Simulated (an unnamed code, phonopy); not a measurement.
# Quasi-harmonic thermodynamics of NaF (Villiaumite, Fm-3m), part 2 of 3

Wanted: α(T), C_P(T) and B(T) of NaF (Villiaumite) in the quasi-harmonic approximation.

Measurements to reproduce:
- volume expansion coefficient 95.1 1e-6/K and heat capacity C_P per formula unit 46.9 J/mol/K near room temperature (given in “High-Throughput Prediction of Finite-Temperature Properties using the Quasi-Harmonic Approximation”, 2016, arXiv:1603.06924)
- volume expansion coefficient 102.6 1e-6/K near room temperature (given in “Descriptors for thermal expansion in solids”, 2017, arXiv:1701.03966)

unnamed code; DFT PBEsol, scalar-relativistic, plane waves, PAW (the session's first sound run).

So far. Step 2 (Probe on a coarse mesh): The start is under -0.34 GPa at this level and looks like an insulator or semiconductor on this mesh. Step 4 (Tight relaxation): The residual pressure is -0.0036 GPa, small enough for phonons.

### 5. Phonons on strained cells, functional PBEsol

The study relaxes the crystal at several strains, solves the phonons on some of them and minimises the free energy at each temperature (static energy, vibrations, the electrons in a metal, and PV under a set pressure); the q-mesh sets how far the force constants reach.

File input.yaml:

```yaml
crystal:
  lattice:
    - [0.0, 2.3145907804, 2.3145907804]
    - [2.3145907804, 0.0, 2.3145907804]
    - [2.3145907804, 2.3145907804, 0.0]
  atoms:
    - { symbol: Na, position: [0.0, 0.0, 0.0] }
    - { symbol: F, position: [0.5, 0.5, 0.5] }
kpoints:
  mp_grid: { grid: [8, 8, 8] }
hamiltonian:
  xc: pbesol
scf:
  occupations: { method: fixed }
output:
  eigenvalues: true
phonons:
  method: dfpt
  qmesh: [4, 4, 4]
  temperatures: { t_max: 800.0, t_step: 50 }
  thermal_expansion: {}
```

On the command line:

```
> dft run input.yaml --threads 4 --pin off --max-ram 16384MiB --backend cpu --events-out ev --progress --plain --runs-dir out
```

Numbers of over 12 decimals in the logs are rounded to 6 here.

The log of the run:

```text
[...]
Crystal: 2 atoms, lattice volume = 24.800 Å³
Basis set: ecut = 487.2 eV, 609 PW (Γ), exchange–correlation on 48×48×48 points (8 copies of the dense FFT grid, shifted against one another)
Bands: 12, of which v1, the nominal top of the filled ones, is band 8 counted from 1 (7 counted from 0)
Symmetry: 48 space group operations
[...]
k-points: 29 of 512
[...]
SCF iter   1: F=—  HF=-2278.934398 eV  |F-HF|=—  |Δ(HF+E_count)|=         —  Δρ=1.13e-2  dr2=1.98e-2  ethr=1.77e-3  ⟨swp⟩=4.7  Hψ=1713  notcnv=0  defer=54
[...]
SCF iter   8: F=-2278.927355 eV  HF=-2278.927355 eV  |F-HF|=0.00e0  |Δ(HF+E_count)|=  1.91e-11  Δρ=3.43e-8  dr2=1.81e-13  ethr=1.00e-12  ⟨swp⟩=6.9  Hψ=1704  notcnv=0
SCF 1 converged in 8 iterations: F = -2278.927355 eV  dr2 = 1.81e-13
[...]
relax step   1: F+E_penalty+E_count = -2278.92735451 eV  Δ(F+E_penalty+E_count) = +0.000e0 eV  max|allowed force component| = 1.522e-29 eV/Å  Δτ_max = 0.0000 Å  (8 SCF iters, accepted)
SCF converged after 8 iterations
Free energy (F): -2278.927355 eV
[...]
Internal energy: -2278.927355 eV  (E = F + TS)
E sigma→0 (E₀):  -2278.927355 eV
Fermi energy:    0.951467 eV
[...]
--- Stress (GPa, compression-positive) ---
       -0.002410       0.000000       0.000000
        0.000000      -0.002410       0.000000
        0.000000       0.000000      -0.002410
  P = ⅓ Tr σ = -0.0024 GPa (-0.024 kbar)
--- Band table (eV; the first three rows and the last of 29) ---
  k-point 0: bands = [... 4 lower, -17.8130, 0.9515, 0.9515, 0.9515, 7.1484, 19.8033, 19.8033, 19.8033]
  k-point 1: bands = [... 4 lower, -17.6040, 0.6491, 0.9127, 0.9127, 7.6986, 18.0321, 20.0442, 20.0442]
  k-point 2: bands = [... 4 lower, -17.3288, 0.0365, 0.8203, 0.8203, 9.0187, 15.9432, 20.5801, 20.5801]
  k-point 28: bands = [... 4 lower, -17.3666, 0.0599, 0.0599, 0.3702, 14.0104, 14.0104, 16.1360, 17.7645]
── thermal expansion: 3 new cells, 3 in all ──
thermal expansion: relaxation of cell 2
thermal expansion: relaxation of cell 3
── thermal expansion: 2 new cells, 5 in all ──
thermal expansion: relaxation of cell 4
thermal expansion: lower-state search of cell 4
thermal expansion: phonons of cell 4
thermal expansion: relaxation of cell 5
thermal expansion: phonons of cell 5
── thermal expansion: 8 new cells, 13 in all ──
thermal expansion: relaxation of cell 6
thermal expansion: relaxation of cell 7
thermal expansion: relaxation of cell 8
thermal expansion: relaxation of cell 9
thermal expansion: relaxation of cell 10
thermal expansion: relaxation of cell 11
thermal expansion: relaxation of cell 12
thermal expansion: relaxation of cell 13
thermal expansion: phonons of cell 6
thermal expansion: phonons of cell 7
thermal expansion: phonons of cell 8
thermal expansion: phonons of cell 9
thermal expansion: phonons of cell 10
--- Relaxed structure (1 steps of the walk, 1 accepted, 0 SCFs on fresh bases) ---
  F+E_penalty+E_count = -2278.92735451 eV   max|allowed force component| = 1.522e-29 eV/Å
  atoms:
    - { symbol: Na, position: [0.0, 0.0, 0.0] }
    - { symbol: F, position: [0.5, 0.5, 0.5] }
--- Thermal expansion: 13 cells in 3 rounds, 0 GPa ---
  no lower state was reached at cell 4
  without vibrations: a 3.27326, b 3.27326, c 3.27326 Å, V 24.7985 Å³, B 48.49 GPa
  at 0 K: a 3.29238, b 3.29238, c 3.29238 Å, V 25.2356 Å³, B 46.12 GPa
  zero-point expansion: a +0.584, b +0.584, c +0.584, V +1.763 %
      T/K        a/Å        b/Å        c/Å       V/Å³ | expansion of a, b, c, V (1e-6/K)   | that of V in the mean from 25 °C | C_P, C_V (J/mol K of the cell) | B_T, B_S (GPa)
     0.00    3.29238    3.29238    3.29238    25.2356 |    0.00    0.00    0.00    0.00 |   70.42 |     0.000     0.000 |    46.12    46.12
   100.00    3.29447    3.29447    3.29447    25.2838 |   18.80   18.80   18.80   56.40 |   96.52 |    25.145    24.926 |    45.30    45.69
   200.00    3.30358    3.30358    3.30358    25.4941 |   33.82   33.82   33.82  101.45 |  111.72 |    42.498    41.144 |    42.82    44.23
   298.15    3.31574    3.31574    3.31574    25.7768 |   40.59   40.59   40.59  121.76 |       - |    48.515    45.769 |    40.01    42.41
   350.00    3.32298    3.32298    3.32298    25.9459 |   43.50   43.50   43.50  130.51 |  126.58 |    50.483    46.905 |    38.42    41.35
   450.00    3.33842    3.33842    3.33842    26.3093 |   49.35   49.35   49.35  148.04 |  136.05 |    53.609    48.128 |    35.08    39.08
   550.00    3.35612    3.35612    3.35612    26.7298 |   56.78   56.78   56.78  170.34 |  146.81 |    56.796    48.757 |    31.29    36.45
   650.00    3.37697    3.37697    3.37697    27.2312 |   68.06   68.06   68.06  204.17 |  160.37 |    61.031    49.121 |    26.80    33.30
   750.00    3.40320    3.40320    3.40320    27.8706 |   89.46   89.46   89.46  268.38 |  179.77 |    68.491    49.352 |    21.11    29.30
   800.00    3.42011    3.42011    3.42011    28.2883 |  111.09  111.09  111.09  333.26 |  194.15 |    75.818    49.438 |    17.43    26.73
  the static fit leaves 0.000 meV an atom of the energies and, of the stresses, 0.000 GPa of each cell's largest along a strain (root mean squares over the cells), whose Pulay part it has at -0.009 GPa
  vibrations' free energy: its fit leaves 0.0009 meV an atom at the most
  the electrons' free energy at temperature is not in it: every band gap is over 0.83 eV
  free energies summed between the sampled wave vectors
  estimated error of the fitted expansion in any direction: up to 23.583e-6/K, at 800 K (an estimate, not a bound: it was exceeded on models of known expansion)
  by sums over the sampled wave vectors an expansion of the volume parts by up to 7.32e-6/K
  by a static energy of one degree less an expansion of the volume parts by up to 3.68e-6/K
  the FFT grids of the static calculations differ: 24 × 24 × 24, 25 × 25 × 25
  band gaps on the cells' k-points are 5.418 to 6.355 eV
```

It took 3.1 min on 4 threads of AMD EPYC 9R14 (Zen 4), shared host; peak memory 0.83 GiB.

Numbers from this step:

- pressure: -0.002410 GPa
- gap on the k-mesh: 6.197 eV
- volume expansion coefficient at 298 K: 121.8 1e-6/K
- C_P at 298 K: 24.26 J/mol-atom/K
- entropy at 298 K: 27.46 J/mol-atom/K
- isothermal bulk modulus at 298 K: 40.01 GPa
- Grüneisen parameter at 298 K: 1.652
- volume at 298 K: 12.89 Å³/atom
- principal linear expansion coefficients at 298 K: 40.59, 40.59, 40.59 1e-6/K

Strained cells of the study; zero-point energy where phonons were solved; the pressures are stresses at a fixed cutoff and can carry an offset from the finite basis. Expansion cells, by row:

```tsv
cell	|a| (Å)	|b| (Å)	|c| (Å)	V (Å³/atom)	E - E_lowest (meV/atom)	pressure, compression positive (GPa)	gap (eV)	zero-point energy (meV/atom)
1	3.273	3.273	3.273	12.4	0	-0.012	6.197	-
2	3.3	3.3	3.3	12.7	1.056	-1.109	6.074	-
3	3.247	3.247	3.247	12.11	1.088	1.212	6.324	-
4	3.274	3.274	3.274	12.4	0	-0.021	6.196	40.57
5	3.29	3.29	3.29	12.59	0.429	-0.721	6.119	39.61
6	3.305	3.305	3.305	12.76	1.498	-1.308	6.051	38.75
7	3.336	3.336	3.336	13.13	5.801	-2.432	5.911	36.96
8	3.368	3.368	3.368	13.5	12.7	-3.409	5.776	35.21
9	3.4	3.4	3.4	13.89	22	-4.254	5.646	33.48
10	3.432	3.432	3.432	14.29	33.53	-4.98	5.52	31.77
11	3.241	3.241	3.241	12.04	1.696	1.532	6.355	-
12	3.257	3.257	3.257	12.22	0.412	0.729	6.275	-
13	3.459	3.459	3.459	14.64	44.85	-5.508	5.418	-
```

Quasi-harmonic; a, b, c are the run's own cell vectors. Expansion, by row:

```tsv
T (K)	a (Å)	b (Å)	c (Å)	alpha (deg)	beta (deg)	gamma (deg)	cell volume (Å³/cell)	alpha_a (1e-6/K)	alpha_b (1e-6/K)	alpha_c (1e-6/K)	alpha_V (1e-6/K)	C_P (J/mol-atom/K)	C_V (J/mol-atom/K)	S (J/mol-atom/K)	B_T (GPa)	B_S (GPa)	Grueneisen	extrapolation	fit error (1e-6/K)
0	3.292	3.292	3.292	60	60	60	25.24	0	0	0	0	0	0	0	46.12	46.12	-	0	0
50	3.293	3.293	3.293	60	60	60	25.24	4.37	4.37	4.37	13.11	3.369	3.366	1.096	46.03	46.07	1.362	0	0.03
100	3.294	3.294	3.294	60	60	60	25.28	18.8	18.8	18.8	56.4	12.57	12.46	6.356	45.3	45.69	1.561	0	0.08
150	3.298	3.298	3.298	60	60	60	25.37	28.26	28.26	28.26	84.77	18.21	17.85	12.64	44.14	45.03	1.602	0	0.12
200	3.304	3.304	3.304	60	60	60	25.49	33.82	33.82	33.82	101.5	21.25	20.57	18.34	42.82	44.23	1.621	0	0.12
250	3.309	3.309	3.309	60	60	60	25.63	37.63	37.63	37.63	112.9	23.06	22.05	23.29	41.42	43.34	1.637	0	0.07
298.1	3.316	3.316	3.316	60	60	60	25.78	40.59	40.59	40.59	121.8	24.26	22.89	27.46	40.01	42.41	1.652	0	0.16
300	3.316	3.316	3.316	60	60	60	25.78	40.69	40.69	40.69	122.1	24.3	22.91	27.61	39.96	42.38	1.653	0	0.16
350	3.323	3.323	3.323	60	60	60	25.95	43.5	43.5	43.5	130.5	25.24	23.45	31.43	38.42	41.35	1.67	0	0.35
400	3.33	3.33	3.33	60	60	60	26.12	46.32	46.32	46.32	139	26.05	23.81	34.85	36.8	40.25	1.689	0	0.51
450	3.338	3.338	3.338	60	60	60	26.31	49.35	49.35	49.35	148	26.8	24.06	37.96	35.08	39.08	1.71	0	0.54
500	3.347	3.347	3.347	60	60	60	26.51	52.76	52.76	52.76	158.3	27.57	24.24	40.83	33.26	37.82	1.733	0	0.33
550	3.356	3.356	3.356	60	60	60	26.73	56.78	56.78	56.78	170.3	28.4	24.38	43.49	31.29	36.45	1.76	0	0.32
600	3.366	3.366	3.366	60	60	60	26.97	61.72	61.72	61.72	185.2	29.35	24.48	46	29.16	34.96	1.791	0	1.24
650	3.377	3.377	3.377	60	60	60	27.23	68.06	68.06	68.06	204.2	30.52	24.56	48.4	26.8	33.3	1.827	0	2.35
700	3.389	3.389	3.389	60	60	60	27.53	76.69	76.69	76.69	230.1	32.05	24.62	50.71	24.16	31.44	1.871	0	2.77
750	3.403	3.403	3.403	60	60	60	27.87	89.46	89.46	89.46	268.4	34.25	24.68	52.99	21.11	29.3	1.927	0	0.79
800	3.42	3.42	3.42	60	60	60	28.29	111.1	111.1	111.1	333.3	37.91	24.72	55.31	17.43	26.73	2.001	0	23.58
```

Expansion coefficient against temperature; values in 1e-6/K:

```tsv
temperature (K)	volume	principal 1
0	0	0
50	13.1	4.37
100	56.4	18.8
150	84.8	28.3
200	101	33.8
250	113	37.6
298	122	40.6
300	122	40.7
350	131	43.5
400	139	46.3
450	148	49.4
500	158	52.8
550	170	56.8
600	185	61.7
650	204	68.1
700	230	76.7
750	268	89.5
800	333	111
```

At 298 K the volume expansion is 122 × 10⁻⁶/K and B_T is 40.0 GPa. The program raised the cutoff to 487.2 eV by itself: with no cutoff typed, the study takes about 1.16 times the default for its relaxations and scales it with the volume for the phonons.

### 6. Free-energy fit

This step: DFT PBEsol, scalar-relativistic, plane waves, PAW (phonopy 4.10.0).

This step gave:

```
volume expansion coefficient at 300 K : 121.7 1e-6/K
isothermal bulk modulus at 300 K      : 39.97 GPa
C_P at 300 K                          : 24.35 J/mol-atom/K
Grüneisen parameter at 300 K          : 1.648
```

Energy (each curve on its own zero) against volume; values in meV/atom:

```tsv
volume (Å³/atom)	static	F at 0 K	F at 300 K	F at 800 K
12.402	0	3.95	8.94	22.3
12.589	0.43	3.41	7.36	17.8
12.759	1.5	3.63	6.61	14.4
13.126	5.8	6.14	6.95	8.81
13.504	12.7	11.3	9.73	5.36
13.893	22	18.9	14.7	3.71
14.293	33.5	28.7	21.6	3.53
```

Phonopy-qha, vinet fit of F(V) at each temperature. Qha vinet, by row:

```tsv
T (K)	fitted volume (Å³/atom)	alpha_V (1e-6/K)	B_T (GPa)	C_P (J/mol-atom/K)	Grueneisen
100	12.64	53.54	45.31	12.07	1.482
150	12.69	82.69	44.19	18.1	1.564
200	12.75	100.3	42.89	21.27	1.605
250	12.82	112.2	41.48	23.12	1.629
300	12.89	121.7	39.97	24.35	1.648
350	12.97	130.4	38.37	25.29	1.667
400	13.06	139.3	36.68	26.09	1.688
450	13.15	149	34.88	26.86	1.711
500	13.26	159.9	32.99	27.63	1.737
550	13.37	172.7	30.99	28.48	1.767
600	13.49	188.1	28.88	29.46	1.802
650	13.62	207.1	26.64	30.63	1.842
700	13.77	231.2	24.26	32.11	1.889
750	13.94	263	21.75	34.06	1.945
```

Volume expansion coefficient against temperature; values in 1e-6/K:

```tsv
temperature (K)	phonopy-qha, Vinet	unnamed code's own study
100	53.5	56.4
150	82.7	84.8
200	100	101
250	112	113
300	122	122
350	130	131
400	139	139
450	149	148
500	160	158
550	173	170
600	188	185
650	207	204
700	231	230
750	263	268
```

The fit gives a volume expansion of 122 × 10⁻⁶/K at 300 K, against 122 at 298 K from the study itself, whose static fit uses more cells.

### 7. A new level, relaxed again

The functional, the potentials or the cutoff change, so the crystal is relaxed again at the new setting.

This step: DFT PBE+D3(BJ), scalar-relativistic, plane waves, PAW (unnamed code).

input.yaml, the sections that differ from step 5:

```yaml
hamiltonian:
  xc: pbe
  dispersion: d3bj
output:
  forces: true
  stress: true
  eigenvalues: true
relax:
  adjacent_minimum: "off"
  f_tol: 0.001
  max_steps: 60
  cell: { stress_tol: 0.01 }
# crystal, kpoints, scf: as in step 5
# phonons: removed
```

The log of the run:

```text
[...]
Crystal: 2 atoms, lattice volume = 24.800 Å³
Basis set: ecut = 420 eV, 531 PW (Γ), exchange–correlation on 48×48×48 points (8 copies of the dense FFT grid, shifted against one another)
Bands: 12, of which v1, the nominal top of the filled ones, is band 8 counted from 1 (7 counted from 0)
Symmetry: 48 space group operations
[...]
k-points: 29 of 512
[...]
SCF iter   1: F=—  HF=-2297.771914 eV  |F-HF|=—  |Δ(HF+E_count)|=         —  Δρ=7.52e-4  dr2=9.05e-5  ethr=1.77e-3  ⟨swp⟩=4.7  Hψ=1706  notcnv=0  defer=53
[...]
SCF iter   6: F=-2297.771568 eV  HF=-2297.771568 eV  |F-HF|=3.23e-8  |Δ(HF+E_count)|=   8.01e-8  Δρ=1.45e-5  dr2=3.58e-8  ethr=6.25e-10  ⟨swp⟩=5.6  Hψ=1676  notcnv=0
SCF 1 converged in 6 iterations: F = -2297.771568 eV  dr2 = 3.58e-8
[...]
relax step   1: F+E_penalty+E_count = -2297.77156785 eV  Δ(F+E_penalty+E_count) = +0.000e0 eV  max|allowed force component| = 1.604e-29 eV/Å  Δτ_max = 0.0000 Å  P = -0.019 GPa  Ω = 24.800 Å³  (6 SCF iters, dr2 threshold 1.00e-7 eV, accepted)
Crystal: 2 atoms, lattice volume = 24.797 Å³
[...]
SCF iter   6: F=-2297.771578 eV  HF=-2297.771578 eV  |F-HF|=7.55e-11  |Δ(HF+E_count)|=  3.37e-10  Δρ=7.47e-7  dr2=8.88e-11  ethr=5.82e-12  ⟨swp⟩=5.0  Hψ=1505  notcnv=0
SCF 2 converged in 6 iterations: F = -2297.771578 eV  dr2 = 8.88e-11
relax step   2: F+E_penalty+E_count = -2297.77157785 eV  Δ(F+E_penalty+E_count) = -1.000e-5 eV  max|allowed force component| = 1.170e-29 eV/Å  Δτ_max = 0.0000 Å  P = -0.011 GPa  Ω = 24.797 Å³  energy of the carried Pulay correction = +9.675e-6 eV  (6 SCF iters, dr2 threshold 9.32e-10 eV, accepted)
Crystal: 2 atoms, lattice volume = 24.792 Å³
[...]
SCF iter   7: F=-2297.771590 eV  HF=-2297.771590 eV  |F-HF|=3.91e-11  |Δ(HF+E_count)|=  7.55e-11  Δρ=6.22e-7  dr2=5.64e-11  ethr=1.79e-12  ⟨swp⟩=5.0  Hψ=1533  notcnv=0
SCF 3 converged in 7 iterations: F = -2297.771590 eV  dr2 = 5.64e-11
relax step   3: F+E_penalty+E_count = -2297.77159002 eV  Δ(F+E_penalty+E_count) = -1.217e-5 eV  max|allowed force component| = 1.381e-29 eV/Å  Δτ_max = 0.0000 Å  P = -0.001 GPa  Ω = 24.792 Å³  energy of the carried Pulay correction = +2.170e-5 eV  (7 SCF iters, dr2 threshold 2.86e-10 eV, accepted)
[...]
SCF iter  10: F=-2297.771590 eV  HF=-2297.771590 eV  |F-HF|=4.55e-13  |Δ(HF+E_count)|=  4.55e-13  Δρ=3.69e-9  dr2=1.57e-15  ethr=1.00e-12  ⟨swp⟩=5.7  Hψ=1913  notcnv=0
SCF 4 converged in 10 iterations: F = -2297.771590 eV  dr2 = 1.57e-15
relax step   4: F+E_penalty+E_count = -2297.77159002 eV  Δ(F+E_penalty+E_count) = -3.001e-11 eV  max|allowed force component| = 9.631e-30 eV/Å  Δτ_max = 0.0000 Å  P = -0.003 GPa  Ω = 24.792 Å³  stress off target by 2.78e-3 GPa  SCF on the basis re-selected at this cell (its energy is not comparable with the rows above)  (10 SCF iters)
[...]
SCF converged after 10 iterations
Free energy (F): -2297.771590 eV
[...]
Internal energy: -2297.771590 eV  (E = F + TS)
E sigma→0 (E₀):  -2297.771590 eV
Fermi energy:    1.045491 eV
[...]
--- Stress (GPa, compression-positive) ---
       -0.002785      -0.000000      -0.000000
       -0.000000      -0.002785      -0.000000
       -0.000000      -0.000000      -0.002785
  P = ⅓ Tr σ = -0.0028 GPa (-0.028 kbar)
--- Band table (eV; the first three rows and the last of 29) ---
  k-point 0: bands = [... 4 lower, -17.8889, 1.0455, 1.0455, 1.0455, 7.3799, 20.0585, 20.0585, 20.0585]
  k-point 1: bands = [... 4 lower, -17.6663, 0.7510, 1.0078, 1.0078, 7.9260, 18.3240, 20.2972, 20.2972]
  k-point 2: bands = [... 4 lower, -17.3899, 0.1505, 0.9175, 0.9175, 9.2453, 16.2320, 20.8233, 20.8233]
  k-point 28: bands = [... 4 lower, -17.4251, 0.1718, 0.1718, 0.4739, 14.2955, 14.2955, 16.3067, 17.9628]
--- Relaxed structure (3 steps of the walk, 3 accepted, 1 SCFs on fresh bases) ---
[...]
cell:  # Å, volume = 24.7925 Å³
    - [0, 2.314355, 2.314355]
    - [2.314355, 0, 2.314355]
    - [2.314355, 2.314355, 0]
  atoms:
    - { symbol: Na, position: [0, 0, 0] }
    - { symbol: F, position: [0.5, 0.5, 0.5] }
```

Elapsed: 0.8 s, on 4 threads; peak memory 0.34 GiB.

Little changed from the start: no atom moved by 0.005 Å and no cell edge by 0.1 %.

This step gave:

```
pressure          : -0.002785 GPa
gap on the k-mesh : 6.334 eV
```

The residual pressure is -0.0028 GPa, small enough for phonons.

[end of part 2 of 3]

[Logs are printed without paths, hosts, clocks, repeated set-up lines and the standing remarks that a program may print on its own settings, such as how far it seeks lower states.]

[Hosts, paths, dates, database ids (printed as entryN), source tags and the programs' standing remarks are cut or masked in the printed files.]

[A step with changed settings may run another functional than the one named; its input shows which.]
